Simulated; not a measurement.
# Slabs cut along (100) from CaO: ionisation potential against thickness (PBEsol, PAW set soft_1)

How thick must slabs cut along (100) from CaO be for steady band edges?

All values are computed: unnamed code, PBEsol, plane waves, PAW set soft_1, scalar-relativistic unless marked; slabs or sheets with vacuum, the vacuum level from the planar mean of the electrostatic potential. 1×1 cells on a fixed bulk lattice, relaxed; L is the slab's thickness including one mean plane spacing.

```
L (Å)  atoms  ionisation potential (eV)  affinity (eV)  gap (eV)
  9.5      8                       4.14           1.10      3.04
 14.3      ?                          ?              ?         ?
 19.1     16                       4.17           1.03      3.14
 23.8     20                       4.17           1.03      3.14
```

**Fit.** The shown values lie within 0.02 eV of their mean, 4.16 eV, drifting one way as the slab thickens. The mean serves as the estimate. The gap goes from 3.04 to 3.14 eV, so it doesn't close as confined bulk bands would. In the thickest slab the valence top (47 % in the top region, 1 % in the middle) and the lowest empty level (41 % in the top region, 0 % in the middle) keep to the faces, so a surface state forms that edge.

**The withheld row.** The prediction is the mean = 4.16 eV. The run gave atoms 12, ionisation potential 4.16 eV, affinity 1.05 eV, gap 3.11 eV. The miss in ionisation potential is +0.00 eV, within the scatter of the fitted rows.

Kohn–Sham gaps are too small, so the affinities are too large and the ionisation potentials usually too small; differences between like compounds are more trustworthy than the values.

Measured cost of this study's runs, whether or not they are used above (PBEsol, CaO, cutoff 420 eV), on shared hosts:

| run | atoms | k-mesh | hardware | wall time |
| --- | --- | --- | --- | --- |
| relaxation of atoms | 8 | 10×10×1 | 4 threads of Intel Xeon Platinum 8259CL at 2.50GHz (Skylake/Cascade Lake) | 23 s |
| SCF, states at listed k-points and DOS | 8 | 12×12×1 | 4 threads of Intel Xeon Platinum 8259CL at 2.50GHz (Skylake/Cascade Lake) | 15 s |
| relaxation of atoms | 12 | 10×10×1 | 4 threads of Arm Neoverse V2 | 20 s |
| SCF, states at listed k-points and DOS | 12 | 12×12×1 | 4 threads of Arm Neoverse V2 | 16 s |
| relaxation of atoms | 16 | 10×10×1 | 4 threads of Arm Neoverse V1 | 40 s |
| SCF, states at listed k-points and DOS | 16 | 12×12×1 | 4 threads of Arm Neoverse V1 | 33 s |
| relaxation of atoms | 20 | 10×10×1 | 4 threads of Arm Neoverse V2 | 49 s |
| SCF, states at listed k-points and DOS | 20 | 12×12×1 | 4 threads of Arm Neoverse V2 | 45 s |

[Logs are printed without paths, hosts, clocks, repeated set-up lines and the standing remarks that a program may print on its own settings, such as how far it seeks lower states.]
